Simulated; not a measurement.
# As_F (0) in a 72-atom cell of MgF2 (P4_2/mnm), part 2 of 2

How does the lattice of MgF2 (P4_2/mnm) respond to As_F at charge 0, and which states lie at the filling edge? The model is a cell of 72 host atoms with 1 F taken out and 1 As put in.

Plane-wave PAW DFT, PBEsol; relaxation and single points of a defect supercell.

So far: The structure; Relaxation, PBEsol.

### Step 3. Single point on the relaxed structure

Level of this step: plane-wave PAW DFT, PBEsol; single point of a neutral defect supercell on the structure relaxed with PBEsol; PAW set soft_1.

The relaxed structure is kept and the sampling changed to a 2×2×2 shifted mesh. This run also reports how far each state near the gap is spread, and the spin density at the nuclei.

The sampling is now a 2×2×2 shifted mesh.

q0_M2.point/input.yaml reads:

```yaml
crystal:
  checkpoint: "../q0_M2.relax.run"
  host: checkpoint
basis:
  ecutwfc: 420
  xc_grid: 2
hamiltonian:
  xc: pbesol
  pseudopotentials: { kind: paw, paw: { folder: soft_1 }, xc_functional: pbe }
kpoints:
  mp_grid: { grid: [2, 2, 2], shift: [0.5, 0.5, 0.5] }
magnetization:
  spin_polarized: true
  initial_magnetization: 2
  spin_locking: { lock_magnetization: hard }
scf:
  occupations: { method: fermi_dirac, width: 0.01 }
  max_iter: 80
output:
  forces: true
  eigenvalues: true
  charged_corrections:
    epsilon: [2.03, 2.03, 2.06]
    static_epsilon: [5.73, 5.73, 4.84]
    defect_position: [0.401731, 0.598269, 0.5]
  eigenstates: { localisation: true }
  populations: true
  efg: {}
  band_densities: [{ bands: [v1, v1] }, { bands: [c1, c1] }]
  write_density: true
  write_potential: true
  volumetric_format: npy
  elf: true
checkpoint:
  read: "../q0_M2.relax.run"
  write: "../q0_M2.point.run"
  compress: false
  write_wavefunctions: false
  write_every: 100000
```

On the command line:

```sh
dft run input.yaml --threads 4 --pin off --max-ram 15073MiB --backend cpu --events-out ev --progress --plain --runs-dir out
```

Numbers of over 12 decimals in the logs are rounded to 6 here.

What it wrote:

```text
[...]
crystal.checkpoint: the structure is that of <dir>, a `relax` run, at its step 7: its result, under pbesol at a charge of 0 e; 72 atoms read, 0 with a starting moment; crystal.structure_sha256 for this input is
[...]
Crystal: 72 atoms, lattice volume = 791.292 Å³
Basis set: ecut = 420 eV, 15483 PW (Γ), exchange–correlation on 128×128×128 points (8 copies of the dense FFT grid, shifted against one another)
Bands: 365, of which v1, the nominal top of the filled ones, is band 292 counted from 1 (291 counted from 0)
Symmetry: 1 space group operations
[...]
k-points: 4 of 8 (time reversal used)
[...]
Starting moments: Σ|m| = 2 μB on 72 of 72 sites; this step starts from the density that it was given
[...]
SCF iter   4: F=-88435.862219 eV  HF=-88435.862219 eV  |F-HF|=1.86e-9  |Δ(HF+E_count)|=   8.00e-9  Δρ=5.86e-7 (↑4.88e-7 ↓5.86e-7)  dr2=2.79e-9  dr2_m=8.02e-10  M=2.000 μB ∫|m|=2.052 μB  ethr=9.36e-12  ⟨swp⟩=7.1  Hψ=15578  notcnv=0
SCF 1 converged in 4 iterations: F = -88435.862219 eV  dr2 = 2.79e-9
[...]
SCF converged after 4 iterations
Magnetization: 2.0000 μB (293.0000 up, 291.0000 down)
Absolute magnetization: 2.0441 μB (∫|ρ↑−ρ↓|, with the PAW one-centre terms)
[...]
Per-site moments (μB) at R_I (Å): [(0.00020485, 0.817460), (3.7546847654486542e-6, 0.805845), (0.000323331, 0.819305), [... 69 left out ...]
Free energy (F): -88435.862219 eV
[...]
Internal energy: -88435.862219 eV  (E = F + TS)
E sigma→0 (E₀):  -88435.862219 eV
Fermi energy:    6.678954 (↑ 8.132914, ↓ 6.667571) eV
[...]
--- Forces (eV/Å), atoms counted from 1 ---
  atom   1  Mg    -0.00505794    -0.00157855    -0.00140360
  atom   2  Mg    -0.00162964    -0.00015986    -0.00115227
  [... 6 atoms left out ...]
  atom   9  F      0.00182050     0.00035527    -0.00246458
  [... 5 atoms left out ...]
  atom  15  F      0.00401358     0.00348935     0.00047308
  [... 9 atoms left out ...]
  atom  25  Mg    -0.00959356     0.00356573     0.00097889
  [... 2 atoms left out ...]
  atom  28  As     0.00291929    -0.00107886    -0.00014707
  [... 5 atoms left out ...]
  atom  34  F      0.00421561    -0.00338547    -0.00273420
  [... 13 atoms left out ...]
  atom  48  F     -0.00034033     0.00119516     0.00041372
  [... 13 atoms left out ...]
  atom  62  Mg    -0.00117322    -0.00018438    -0.00359922
  [... 2 atoms left out ...]
  atom  65  F     -0.00352951    -0.00276603     0.00063211
  [... 2 atoms left out ...]
  atom  68  Mg    -0.00185759     0.00167737     0.00363832
  [... 2 atoms left out ...]
  atom  71  F     -0.00545081    -0.00381737    -0.00186939
  [... 1 atom left out ...]
  max |Σ_I F_I| component: 8.57e-6 eV/Å
--- PAW observables at the nuclei: V_zz in 10²¹ V/m², potentials from the cell's mean, atoms counted from 1 ---
  [... 16 lines on atoms farther from the defect left out ...]
  atom   9  F  V_zz =    -4.865719   η = 0.4041   by run symmetry: allowed
            electrostatic potential = -735.830197 V   contact ρ = 3115.079993 e/Å³   contact ρ_s (e/Å³): all electrons +0.261769, valence +0.308352
  [... 10 lines on atoms farther from the defect left out ...]
  atom  15  F  V_zz =    -4.865076   η = 0.4037   by run symmetry: allowed
[...]
atom  25  Mg V_zz =    -3.803813   η = 0.2487   by run symmetry: allowed
[...]
atom  28  As V_zz =   -53.892106   η = 0.0278   by run symmetry: allowed
[...]
atom  34  F  V_zz =    -5.400246   η = 0.5895   by run symmetry: allowed
[...]
atom  48  F  V_zz =    -4.314789   η = 0.7081   by run symmetry: allowed
[...]
atom  62  Mg V_zz =    -1.468689   η = 0.7712   by run symmetry: allowed
[...]
atom  65  F  V_zz =    -4.856855   η = 0.4064   by run symmetry: allowed
[...]
atom  68  Mg V_zz =    -1.481401   η = 0.7659   by run symmetry: allowed
[...]
atom  71  F  V_zz =    -4.856057   η = 0.4065   by run symmetry: allowed
[...]
--- Band table (eV; the first three rows and the last of 8) ---
[...]
[... further k-points left out ...]
--- Löwdin populations: 72 sites ---
  site symbol       q [e]    m [muB]
     0     Mg      8.3452     0.0006
     1     Mg      8.3436     0.0000
  [... 6 atoms left out ...]
     8      F      7.7684     0.0158
  [... 5 atoms left out ...]
    14      F      7.7684     0.0158
  [... 9 atoms left out ...]
    24     Mg      8.3936    -0.0064
  [... 2 atoms left out ...]
    27     As     15.7174     1.7698
  [... 5 atoms left out ...]
    33      F      7.7646     0.0201
  [... 13 atoms left out ...]
    47      F      7.7795     0.0022
  [... 13 atoms left out ...]
    61     Mg      8.3813     0.0100
  [... 2 atoms left out ...]
    64      F      7.7681     0.0163
  [... 2 atoms left out ...]
    67     Mg      8.3814     0.0099
  [... 2 atoms left out ...]
    70      F      7.7681     0.0163
  [... 1 atom left out ...]
  spilling = 0.004261 (of n_electrons = 584.000000)
--- Band densities, each state counted as filled ---
  window                                       electrons  max residual (eV)  cut levels
  bands: [v1, v1]                    1.000000 + 1.000000             1.7e-4           0
  bands: [c1, c1]                    1.000000 + 1.000000             2.0e-4           0
```

Elapsed: 3.9 min, on 4 threads of Arm Neoverse V1, shared host; peak memory 5.4 GiB.

Under PBEsol at a 2×2×2 shifted mesh the largest force component on this structure is 0.01 eV/Å.

States next to the filling edge at the first k-point, on the run's own zero (eigenstates.tsv). The participation number counts the atoms that a state is spread over, of 72; bands count from 0.

```
spin  band  energy (eV)  occupation  participation  largest share on  share
down   285        2.111        1.00           28.2               F34   0.08
down   286        2.170        1.00           25.9               F29   0.09
down   287        2.191        1.00           23.4               F16   0.09
down   288        2.220        1.00           19.7               F70   0.10
down   289        2.371        1.00           34.6               F36   0.05
down   290        6.163        1.00            3.2              As28   0.54
down   291        7.174        0.00            2.7              As28   0.60
down   292        7.722        0.00            2.3              As28   0.65
down   293       10.123        0.00           69.5              As28   0.02
down   294       11.287        0.00           54.2               F47   0.04
down   295       11.339        0.00           55.9               F17   0.03
  up   287        2.173        1.00           27.5               F16   0.07
  up   288        2.205        1.00           21.4               F70   0.10
  up   289        2.357        1.00           34.8               F36   0.05
  up   290        5.664        1.00            3.1              As28   0.54
  up   291        5.686        1.00            2.6              As28   0.61
  up   292        6.182        1.00            2.1              As28   0.68
  up   293       10.088        0.00           70.0               F45   0.02
  up   294       11.262        0.00           53.5               F47   0.04
  up   295       11.316        0.00           57.1               F17   0.03
  up   296       11.417        0.00           57.8                F6   0.03
  up   297       12.171        0.00           54.1               F34   0.03
```

Under PBEsol at the first k-point of a 2×2×2 shifted mesh, the highest filled state is spin up, spread over 2 of 72 atoms, and the lowest empty one, 0.99 eV above it, is spin down, spread over 3 of 72 atoms.

Löwdin populations of the atoms near the centre, and their excess over far atoms of the same element, which can also hold differences between inequivalent host sites (the log counts sites from 0):

```
atom  distance from the centre (Å)  electrons  excess
As28                          0.17     15.717       -
Mg68                          2.33      8.381   0.037
Mg62                          2.33      8.381   0.037
Mg25                          2.48      8.394   0.049
 F48                          2.79      7.780   0.003
  F9                          2.93      7.768  -0.008
 F15                          2.93      7.768  -0.008
 F71                          2.93      7.768  -0.008
```

The largest moments in the atoms' spheres: As28 0.64, F34 0.02, F22 0.02, F65 0.02, F71 0.02, F9 0.02 μB.

Isotropic hyperfine couplings from the contact spin densities (Fermi contact term with core polarisation, no dipolar part), the largest:

```
atom  isotope  distance from the centre (Å)  contact spin density (e/Å³)  A (MHz)
 F34      19F                          3.02                        0.329    102.6
 F22      19F                          3.02                        0.327    102.1
As28     75As                          0.17                        -1.48    -84.1
 F65      19F                          2.93                        0.267     83.3
 F71      19F                          2.93                        0.266     83.0
  F9      19F                          2.93                        0.262     81.6
 F15      19F                          2.93                        0.261     81.3
 F66      19F                          3.31                        0.157     48.8
 F12      19F                          3.31                        0.145     45.2
 F35      19F                          3.06                        0.141     43.9
```

Spin density in the ab plane at fractional z = 0.500, through the centre, with atoms of Mg and F and As within 0.45 Å of it.

Ten even steps from '0' (-0.04 e/Å³) to '9' (0.21 e/Å³), each cell a mean:
```
11111111111111111111111111
11111111111111112111111111
11111111111111231111111111
11111111111111121111111111
11111111112221111111111111
11111111123332211111111111
11111111125764211111111111
11111111125996321111111111
11111123310586321111111111
11111236730243211111111111
11111236984111111111111111
11111124775211111111111111
11111123343211111111111111
11231112222111111111111111
11221111111111111111111111
11111111111111111111111111
11111111111111111111111111
11111111111111111111111111
11111111111111111111111111
11111111111111111111111111
11111111111111111111111111
11111111111111111111111111
11111111111111111111111111
11111111111111111111111111
```
Columns run along a (9.3 Å), rows up along b (9.3 Å). Atoms in or near the plane, at fractional coordinates: Mg at (0.25, 0.25), F at (0.40, 0.10), F at (0.10, 0.41), Mg at (0.21, 0.79), As at (0.39, 0.61), F at (0.08, 0.92), Mg at (0.76, 0.24), F at (0.90, 0.10), F at (0.61, 0.39), Mg at (0.75, 0.75), F at (0.90, 0.60), F at (0.59, 0.90).

Valence density in the ab plane at fractional z = 0.500, through the centre, with atoms of Mg and F and As within 0.45 Å of it. It is the smooth field of the valence electrons, not physical close to the nuclei.

Ten steps, logarithmic in the rise over the least value, from '_' (0 e/Å³) to '@' (30 e/Å³), each cell a mean:
```
--++**==..________________..::==--..______________..
==##%%**::________________::++##**--..____________..
--****++::..______________::**####==..____________..
..::--::--++++..__________..--++==::..______________
______..**@@%%==____________..::....--**++..________
______..++%%##==....______________..##@@%%--________
________..==--....::::....________..**%%##--________
____________....::==++--::..________::==--..::--::..
____________..::==%%@@##--..______________::++****--
..____________..==%%@@##--..______________::**%%##==
..____________..::==**==::..______________::==**++--
__......________....::::....________________::::::..
..--====::__________....____..::--::________________
::++####==..______________..--****==::______________
::++####==..______________..==##%%**::______________
..--====::......__________..--++**==::..____________
____......--****::__________..::--::::++++..________
________..**@@%%++________________..++%%%%==________
__________++%%##--__..______________++%%%%==....____
__________..::::..::----..__________..====::::----..
________________::++##**--..______________::++##**--
..______________::++%%##==..______________--**%%##==
..______________..==**++--..______________..==++++::
..::::..__________..::::..____..____________..::....
```
Columns run along a (9.3 Å), rows up along b (9.3 Å). Atoms in or near the plane, at fractional coordinates: Mg at (0.25, 0.25), F at (0.40, 0.10), F at (0.10, 0.41), Mg at (0.21, 0.79), As at (0.39, 0.61), F at (0.08, 0.92), Mg at (0.76, 0.24), F at (0.90, 0.10), F at (0.61, 0.39), Mg at (0.75, 0.75), F at (0.90, 0.60), F at (0.59, 0.90).

Electrostatic potential energy in the ab plane at fractional z = 0.500, through the centre, with atoms of Mg and F and As within 0.45 Å of it. With pseudopotentials it is smooth inside the atoms' cores, unlike the true potential.

Ten even steps from '0' (-61 eV) to '9' (11 eV), each cell a mean:
```
84469999999999878999999999
63248999999999534799999999
84358888999998423799999999
98885237899999756888889999
99971004899999999852379999
99972004899999999710048999
99987457888899999720058999
99999888778779999864588889
99999998799978999998885348
99999998799978999999984237
99999999778779999999996458
99999999887899999999999899
98669999999999988999999999
95336999999999844699999999
95336999999999632489999999
98668877899999844688889999
99998512689999998863368999
99997100389999999730038999
99998300589999999830048999
99998756887899999874478789
99999989853479999998885348
99999999842369999999984237
99999999974589999999996458
99999999999999999999999999
```
Columns run along a (9.3 Å; values clipped at the 3rd and 97th percentile), rows up along b (9.3 Å). Atoms in or near the plane, at fractional coordinates: Mg at (0.25, 0.25), F at (0.40, 0.10), F at (0.10, 0.41), Mg at (0.21, 0.79), As at (0.39, 0.61), F at (0.08, 0.92), Mg at (0.76, 0.24), F at (0.90, 0.10), F at (0.61, 0.39), Mg at (0.75, 0.75), F at (0.90, 0.60), F at (0.59, 0.90).

From the caveats of place-levels on the PBEsol run of this state at a 2×2×2 shifted mesh, each cut to its opening words:

- charge 0 (2 μB): its displacements don't fall off away from the defect: farther atoms stand 0.068 Å off the host's places
- charge 0 (2 μB): flagged: stability check not made

### Step 4. Outcome

| Item | Value |
| --- | --- |
| charge | 0 |
| total moment | 2.00 μB, locked in the input |
| energy gained in the first finished relaxation of this state as set up | 5.49 eV, from the randomly displaced start |
| largest displacement from the ideal sites | 0.49 Å |
| neighbours of As28 | Mg 2.31, Mg 2.45, Mg 2.45, F 2.94, F 2.94, F 2.94, F 2.95, F 2.95 Å |
| move of As28 off its site | 0.17 Å |
| highest filled state at the first k-point | spin up, spread over 2 of 72 atoms |
| lowest empty state at the first k-point | 0.99 eV above it, spin down, spread over 3 of 72 atoms |
| largest contact hyperfine coupling | 103 MHz (19F, F34) |

**Reading.** At charge 0 the cell relaxes by 5.49 eV from its start (a figure that depends in part on that start) in its first finished relaxation; after the last one (PBEsol) atoms stand up to 0.49 Å from the ideal sites; at the first k-point the highest filled state is spread over 2 of 72 atoms and the lowest empty one lies 0.99 eV above it. place-levels (PBEsol) holds charge 0 at 2 μB (lowest) and 0 μB (0.37 eV over the lowest), and puts (+1/0) at 3.44 eV and (0/−1) at 5.11 eV above the valence top, with a gap of 6.89 eV. The energy fell by 5.493 eV from the randomly displaced start; against the sites as typed, Mg25 ends farthest off, by 0.49 Å, once the mean shift is taken out. Keep in mind: PBEsol makes the gap too small and tends to spread out bound carriers.

[Logs are printed without paths, hosts, clocks, repeated set-up lines and the standing remarks that a program may print on its own settings, such as how far it seeks lower states.]

[Hosts, paths, dates, database ids (printed as entryN), source tags and the programs' standing remarks are cut or masked in the printed files.]

[A defect's name tells the site on which it was built; relaxed atoms can leave that site.]

[For some hosts the program warned that the k-mesh of the response run may be too coarse for force constants and the static dielectric constant; such warnings are not shown here.]
